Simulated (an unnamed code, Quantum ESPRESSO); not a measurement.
# Bands by layer and vacuum level of the (100) face of CsCl-type LaMg (slab La3Mg2), part 3 of 4

How far below the vacuum do the levels of the (100) face of CsCl-type LaMg (slab La3Mg2) lie, and where along the normal do they sit?

The unnamed code and Quantum ESPRESSO 7.5; DFT, PBEsol+U, plane-wave PAW, default files, scalar-relativistic (the session's first sound run).

So far, work function, upper face (eV): step 3 (relaxing the atoms) 2.56.

## 4. Bands by layer (continued)

Regions along c: top from 12.4 to 18.7 Å, middle from 9.5 to 12.4 Å.

States with weight above 0.08 nearest the zero at M of the zone, within the window kept, -4.5 to 2.4 eV (levels that the program groups as degenerate share a row):

```
E (eV)  weight, total  weight, top  weight, middle
 -2.76           1.00         0.19            0.63
 -1.91           1.00         0.49            0.03
 -1.41           2.00         0.63            0.73
 -1.35           1.00         0.36            0.27
 -0.51           2.00         0.88            0.23
  0.09           1.00         0.37            0.26
  1.47           2.00         0.74            0.52
  1.52           1.00         0.47            0.06
  2.19           1.00         0.32            0.37
  2.32           2.00         0.80            0.40
```

States with weight above 0.08 nearest the zero at Γ of the zone, within the window kept, -4.5 to 2.4 eV (levels that the program groups as degenerate share a row):

```
E (eV)  weight, total  weight, top  weight, middle
 -2.24           1.00         0.33            0.34
 -0.68           1.00         0.31            0.38
 -0.57           1.00         0.40            0.19
 -0.51           1.00         0.33            0.35
 -0.42           1.00         0.50            0.01
  0.04           1.00         0.22            0.56
  0.18           1.00         0.48            0.01
  0.29           1.00         0.44            0.07
  1.23           2.00         0.62            0.76
  2.00           2.00         0.95            0.11
```

States with weight above 0.08 nearest the zero at X of the zone, within the window kept, -4.5 to 2.4 eV (levels that the program groups as degenerate share a row):

```
E (eV)  weight, total  weight, top  weight, middle
 -1.11           1.00         0.47            0.05
 -0.29           1.00         0.34            0.31
  0.15           1.00         0.27            0.46
  0.29           1.00         0.44            0.12
  0.38           1.00         0.48            0.03
  0.77           1.00         0.46            0.08
  1.07           1.00         0.27            0.45
  1.20           1.00         0.23            0.53
  1.39           1.00         0.31            0.38
  1.56           1.00         0.50            0.01
```

The largest force component on a free atom is 0.019 eV/Å, so the atoms are at rest for these settings too. At the Fermi level the DOS is 4.54 states/eV a cell, and on the broadened curves La 5d holds 85 % of the total there.

## 5. With spin–orbit coupling

This step: DFT, PBEsol+U, plane-wave PAW, default files, with spin-orbit coupling (unnamed code).

Spin–orbit coupling splits and shifts levels of heavy atoms, so the bands are solved again with spinors.

The input, input.yaml:

```yaml
crystal:
  lattice:
    - [3.965, 0.0, 0.0]
    - [0.0, 3.965, 0.0]
    - [0.0, 0.0, 21.93]
  atoms:
    - { symbol: La, position: [0.5, 0.5, 0.6701825228] }
    - { symbol: Mg, position: [1.0, 1.0, 0.5862979105] }
    - { symbol: La, position: [0.5, 0.5, 0.5] }
    - { symbol: Mg, position: [1.0, 1.0, 0.4137020895] }
    - { symbol: La, position: [0.5, 0.5, 0.3298174772] }
kpoints:
  mp_grid: { grid: [10, 10, 1] }
  band_path:
    path: [[0.5, 0.5, 0.0], [0.0, 0.0, 0.0], [0.5, 0.0, 0.0], [0.5, 0.5, 0.0]]
    npoints: 20
scf:
  occupations: { method: fermi_dirac, width: 0.05 }
  n_extra_bands: 22
hamiltonian:
  xc: pbesol
  pseudopotentials: { kind: paw_fr }
  hubbard: [{ species: La, l: f, u_eff: 6 }]
output:
  forces: true
  write_potential: true
  volumetric_format: []
  fatbands: true
magnetization:
  noncollinear: true
  spin_orbit: true
```

The run is started by

```bash
$ dft run input.yaml --threads 4 --pin off --max-ram 12288MiB --backend cpu --events-out ev --progress --plain --runs-dir out
```

Numbers of over 12 decimals in the logs are rounded to 6 here.

What it wrote:

```text
[...]
non-collinear run that drives no moment, with spin-orbit: no starting moment large enough to seed its density (crystal.atoms[].spin), no starting occupations that ask for one, no magnetisation constraint and no magnetic field, so the semilocal B_xc is pinned to zero
Crystal: 5 atoms, lattice volume = 344.766 Å³
Basis set: ecut = 420 eV, 6793 PW (Γ), exchange–correlation on 54×54×300 points (8 copies of the dense FFT grid, shifted against one another)
Bands: 75, of which v1, the nominal top of the filled ones, is band 53 counted from 1 (52 counted from 0)
Symmetry: 16 space group operations + 16 with time reversal
[...]
k-points: 21 of 100
Projection manifold: j_resolved (fully-relativistic pseudo-atomic orbitals)
[...]
SCF iter   1: F=—  HF=-22324.109740 eV  |F-HF|=—  |Δ(HF+E_count)|=         —  Δρ=1.89e-2  dr2=1.85e1  dr2_m=0.00e0 (ungated)  ethr=3.10e-3  |M|=0.00e0 ∫|m|=0.00e0 μB  |m|>n=0.0e0 m-floor=0.0e0 τ_xc=0.0e0  β_m=0.30  ⟨swp⟩=9.5  Hψ=9709  notcnv=0  defer=53
[...]
SCF iter  11: F=-22321.788363 eV  HF=-22321.788363 eV  |F-HF|=1.40e-8  |Δ(HF+E_count)|=   2.25e-7  Δρ=1.84e-6  dr2=3.59e-8  dr2_m=0.00e0 (ungated)  ethr=1.89e-10  |M|=0.00e0 ∫|m|=0.00e0 μB  |m|>n=0.0e0 m-floor=0.0e0 τ_xc=0.0e0  ⟨swp⟩=30.9  Hψ=19082  notcnv=0
SCF 1 converged in 11 iterations: F = -22321.788363 eV  dr2 = 3.59e-8
[...]
SCF converged after 11 iterations
Magnetization: |M| = 0.0000 μB,  M = (+0.0000, +0.0000, +0.0000) μB
Absolute magnetization: 0.0000 μB (∫|m|)
  site 0: m = (+0.0000, +0.0000, +0.0000) μB, |m| = 0.0000 μB  (R = 1.38 Å)
  site 1: m = (+0.0000, +0.0000, +0.0000) μB, |m| = 0.0000 μB  (R = 1.38 Å)
  site 2: m = (+0.0000, +0.0000, +0.0000) μB, |m| = 0.0000 μB  (R = 1.40 Å)
  site 3: m = (+0.0000, +0.0000, +0.0000) μB, |m| = 0.0000 μB  (R = 1.38 Å)
  site 4: m = (+0.0000, +0.0000, +0.0000) μB, |m| = 0.0000 μB  (R = 1.38 Å)
Free energy (F): -22321.788363 eV
[...]
Internal energy: -22321.751431 eV  (E = F + TS)
E sigma→0 (E₀):  -22321.769897 eV
Entropy (-TS):   -0.036932 eV (-7.386 meV/atom)
Fermi energy:    2.963998 eV
[...]
--- Hubbard shell moments (per corrected site; Tr N, ν in electrons; μ in μ_B) ---
  shell 0: Tr N=0.0173  μ_S=(+0.0000, -0.0000, +0.0000)  μ_L=(+0.0000, +0.0000, +0.0000)  μ=(+0.0000, +0.0000, +0.0000)  ν=0.0001 along (-0.000, -0.000, +1.000)
[...]
shell 2: Tr N=0.0173  μ_S=(-0.0000, -0.0000, +0.0000)  μ_L=(-0.0000, +0.0000, -0.0000)  μ=(-0.0000, +0.0000, -0.0000)  ν=0.0001 along (+0.000, -0.000, +1.000)
--- Forces (eV/Å), atoms counted from 1 ---
  atom   1  La     0.00000000     0.00000000     0.01151275
  atom   2  Mg     0.00000000     0.00000000     0.01793466
  atom   3  La    -0.00000000     0.00000000     0.00000000
  atom   4  Mg     0.00000000     0.00000000    -0.01793466
  atom   5  La     0.00000000    -0.00000000    -0.01151275
  max |Σ_I F_I| component: 1.73e-18 eV/Å
--- Band table (eV; the first three rows and the last of 21) ---
  k-point 0: bands = [... 49 lower, 2.3879, 2.4546, 2.4546, 2.5478, 2.5478, 3.0041, 3.0041, 3.1469, ... 18 higher]
  k-point 1: bands = [... 49 lower, 2.3517, 2.5182, 2.5182, 2.6574, 2.6574, 3.0971, 3.0971, 3.1656, ... 18 higher]
  k-point 2: bands = [... 49 lower, 2.3960, 2.6684, 2.6684, 2.9860, 2.9860, 3.1546, 3.1546, 3.2701, ... 18 higher]
  k-point 20: bands = [... 49 lower, 1.6230, 2.3997, 2.3997, 2.5161, 2.5161, 3.0579, 3.0579, 4.3952, ... 18 higher]
Occupation matrices written to <dir>
```

Run time: 1.8 min. Hardware: 4 threads of Intel Xeon 6975P-C (Granite Rapids), shared host; peak memory 4.9 GiB.

This step gave:

```
free energy               : -22321.7884 eV
energy at zero smearing   : -22321.7699 eV
smearing term TS          : 0.03693 eV
Fermi energy              : 2.964 eV
work function, upper face : 2.587 eV
work function, lower face : 2.587 eV
```

Electronic bands along the path, in eV, zero at the Fermi level; # counts the bands kept:

```
  point     #9    #10    #11    #12    #13    #14   #15   #16
      M  -1.34  -1.34  -0.56  -0.56  -0.45  -0.45  0.09  0.09
halfway  -0.42  -0.42  -0.35  -0.35  -0.16  -0.16  0.26  0.26
      Γ  -0.58  -0.58  -0.51  -0.51  -0.42  -0.42  0.04  0.04
halfway  -0.67  -0.67  -0.22  -0.22   0.18   0.18  0.26  0.26
      X  -0.29  -0.29   0.15   0.15   0.28   0.28  0.37  0.37
halfway  -0.71  -0.71  -0.58  -0.58  -0.45  -0.45  0.52  0.52
      M  -1.34  -1.34  -0.56  -0.56  -0.45  -0.45  0.09  0.09
```

The two runs compared:

```
                      quantity  this run  base run  difference
work function, upper face (eV)    2.5865    2.5815     0.00500
work function, lower face (eV)    2.5865    2.5815     0.00500
```

Of the bands kept, 4 cross the Fermi level on this path (spinor bands, one electron each).

## 6. With LDA

This step: DFT, LDA+U, plane-wave PAW, default files, scalar-relativistic (unnamed code).

The run is repeated with LDA on the same cell, to see how much the levels hang on the functional.

The input, input.yaml:

```yaml
crystal:
  lattice:
    - [3.965, 0.0, 0.0]
    - [0.0, 3.965, 0.0]
    - [0.0, 0.0, 21.93]
  atoms:
    - { symbol: La, position: [0.5, 0.5, 0.6701825228] }
    - { symbol: Mg, position: [1.0, 1.0, 0.5862979105] }
    - { symbol: La, position: [0.5, 0.5, 0.5] }
    - { symbol: Mg, position: [1.0, 1.0, 0.4137020895] }
    - { symbol: La, position: [0.5, 0.5, 0.3298174772] }
kpoints:
  mp_grid: { grid: [10, 10, 1] }
scf:
  occupations: { method: fermi_dirac, width: 0.05 }
  n_extra_bands: 11
hamiltonian:
  xc: lda
  pseudopotentials: { kind: paw }
  hubbard: [{ species: La, l: f, u_eff: 6 }]
output:
  forces: true
  write_potential: true
  volumetric_format: []
  eigenstates:
    kpoints:
      - [0.5, 0.5, 0.0]
      - [0.475, 0.475, 0.0]
      - [0.45, 0.45, 0.0]
      - [0.425, 0.425, 0.0]
      - [0.4, 0.4, 0.0]
      - [0.375, 0.375, 0.0]
      # [... 40 more points ...]
      - [0.5, 0.42857143, 0.0]
      - [0.5, 0.46428571, 0.0]
    e_range: [-8.0, 4.0]
    unfold:
      supercell_matrix: [[1, 0, 0], [0, 1, 0], [0, 0, 1]]
      layers:
        axis: 3
        edges: [0.147419, 0.435276, 0.435376, 0.564623, 0.564723, 0.852581]
```

What it wrote:

```text
[...]
Crystal: 5 atoms, lattice volume = 344.766 Å³
Basis set: ecut = 420 eV, 6793 PW (Γ)
Bands: 38, of which v1, the nominal top of the filled ones, is band 27 counted from 1 (26 counted from 0)
Symmetry: 16 space group operations
[...]
k-points: 21 of 100
[...]
SCF iter   1: F=—  HF=-22031.863329 eV  |F-HF|=—  |Δ(HF+E_count)|=         —  Δρ=1.82e-2  dr2=1.83e1  ethr=3.10e-3  ⟨swp⟩=13.1  Hψ=4559  notcnv=0  defer=7
[...]
SCF iter  11: F=-22029.533381 eV  HF=-22029.533381 eV  |F-HF|=1.10e-8  |Δ(HF+E_count)|=   1.88e-8  Δρ=6.60e-7  dr2=1.27e-8  ethr=1.89e-10  ⟨swp⟩=26.8  Hψ=8239  notcnv=0
SCF 1 converged in 11 iterations: F = -22029.533381 eV  dr2 = 1.27e-8
[...]
SCF converged after 11 iterations
Free energy (F): -22029.533381 eV
[...]
Internal energy: -22029.495041 eV  (E = F + TS)
E sigma→0 (E₀):  -22029.514211 eV
Entropy (-TS):   -0.038340 eV (-7.668 meV/atom)
Fermi energy:    2.813770 eV
[...]
--- Forces (eV/Å), atoms counted from 1 ---
  atom   1  La     0.00000000     0.00000000    -0.14921427
  atom   2  Mg     0.00000000     0.00000000     0.03258554
  atom   3  La     0.00000000     0.00000000     0.00000000
  atom   4  Mg     0.00000000    -0.00000000    -0.03258554
  atom   5  La     0.00000000     0.00000000     0.14921427
  max |Σ_I F_I| component: 2.78e-17 eV/Å
--- Band table (eV; the first three rows and the last of 21) ---
  k-point 0: bands = [... 23 lower, 2.1364, 2.2504, 2.3032, 2.3941, 2.8428, 2.9645, 3.0939, 4.0253, ... 7 higher]
  k-point 1: bands = [... 23 lower, 2.1538, 2.2025, 2.3669, 2.5073, 2.9368, 2.9848, 3.0906, 4.0289, ... 7 higher]
  k-point 2: bands = [... 23 lower, 1.8708, 2.2480, 2.5131, 2.8440, 2.9996, 3.0999, 3.3239, 4.1303, ... 7 higher]
  k-point 20: bands = [... 23 lower, 1.4107, 1.4707, 2.3167, 2.3167, 2.8891, 4.2673, 4.2673, 4.2888, ... 7 higher]
Occupation matrices written to <dir>
```

The job ended after 8.4 s (4 threads; peak memory 1.3 GiB).

Numbers from this step:

* free energy: -22029.5334 eV
* energy at zero smearing: -22029.5142 eV
* smearing term TS: 0.03834 eV
* Fermi energy: 2.814 eV
* work function, upper face: 2.767 eV
* work function, lower face: 2.767 eV

A(k,E), total over k along the path and E. Zero: Fermi level.

Ten even steps from '0' (0.0 eV⁻¹) to '9' (6.5 eV⁻¹), each cell a mean:
```
664663568512222477555653135666
336788555555554468998852246643
765579865333334567887755565567
012223772233222223456666774210
001134458643333566766666632100
222334555566666754444578311222
554357877899998542122212663455
125874321122222334422222369521
775210012100000023331101221577
332100000220002200012222001233
011232100002220000002333443110
222222222000000012343222111222
000000211222222211200000000000
000000012000000021000000000000
000000000221112200000000000000
000000000001110000000000000000
000000000000000000000000000000
000000000000000000000000000000
000000000000000000000000000000
000000000000000000000000000000
000000000000000000000000000000
000000000000000000000000000000
```
Columns: k along the path (Å⁻¹) from 0 to 2.71; rows upwards: E (eV) from -7.7 to 2.55.

Peaks of A(k,E) at the labelled points: for each region the eleven nearest the zero at most, each over 6 % of that point's highest, and the highest may be left out; weight and spread sum the levels within three half widths or 0.3 eV, so near peaks share levels. Peaks of the spectral function, the first 40 of 75 rows:

```
point  weight on  E (eV)  A (1/eV)  weight near the peak  rms spread of levels (eV)
    M      total   -2.78     3.303                     1                          0
    M      total   -1.92     3.606                     1                          0
    M      total   -1.38     9.087                     3                      0.028
    M      total    -0.5     6.643                     2                          0
    M      total    0.08       3.5                     1                          0
    M      total    1.46     9.694                     3                       0.01
    M      total    2.14     4.812                     3                      0.096
    M      total    2.32     7.211                     3                      0.096
    M        top   -2.78     0.646                 0.188                          0
    M        top   -1.92     1.682                 0.485                          0
    M        top   -1.38     3.034                 0.996                      0.029
    M        top    -0.5     2.916                 0.885                          0
    M        top    0.08     1.306                 0.369                          0
    M        top    1.46     3.908                 1.212                       0.01
    M        top    2.32     2.825                 1.109                      0.092
    M     middle   -2.78      2.01                 0.624                          0
    M     middle    -1.4     3.021                 1.007                      0.027
    M     middle    -0.5     0.808                  0.23                          0
    M     middle    0.08     0.885                 0.261                          0
    M     middle    1.46     1.867                 0.572                      0.006
    M     middle    2.12     1.495                 0.778                      0.102
    M     middle     2.3     1.555                 0.778                      0.102
    Γ      total    -4.5     3.233                     1                          0
    Γ      total   -3.44     3.262                     1                          0
    Γ      total   -2.24     3.282                     1                          0
    Γ      total   -0.54     8.614                     4                      0.093
    Γ      total    0.14     6.028                     3                      0.103
    Γ      total    1.22     6.601                     2                          0
    Γ      total    1.98     6.668                     2                          0
    Γ        top    -4.5     0.895                 0.275                          0
    Γ        top   -3.44     1.476                 0.456                          0
    Γ        top   -2.24     1.082                 0.328                          0
    Γ        top   -0.52     3.292                 1.541                      0.093
    Γ        top    0.16     2.484                 1.138                      0.093
    Γ        top    1.22      2.07                  0.62                          0
    Γ        top    1.98      3.09                 0.946                          0
    Γ     middle    -4.5      1.44                  0.45                          0
    Γ     middle   -3.44     0.307                 0.088                          0
    Γ     middle   -2.24     1.113                 0.343                          0
    Γ     middle   -0.54      2.06                 0.912                      0.076
```

[end of part 3 of 4]

[Logs are printed without paths, hosts, clocks, repeated set-up lines and the standing remarks that a program may print on its own settings, such as how far it seeks lower states.]

[Hosts, paths, dates, database ids (printed as entryN), source tags and the programs' standing remarks are cut or masked in the printed files.]

[Maps of the electrostatic potential energy from the unnamed code leave out the sawtooth potential of an applied field or a dipole correction, so their vacuum need not be flat; work functions include it.]
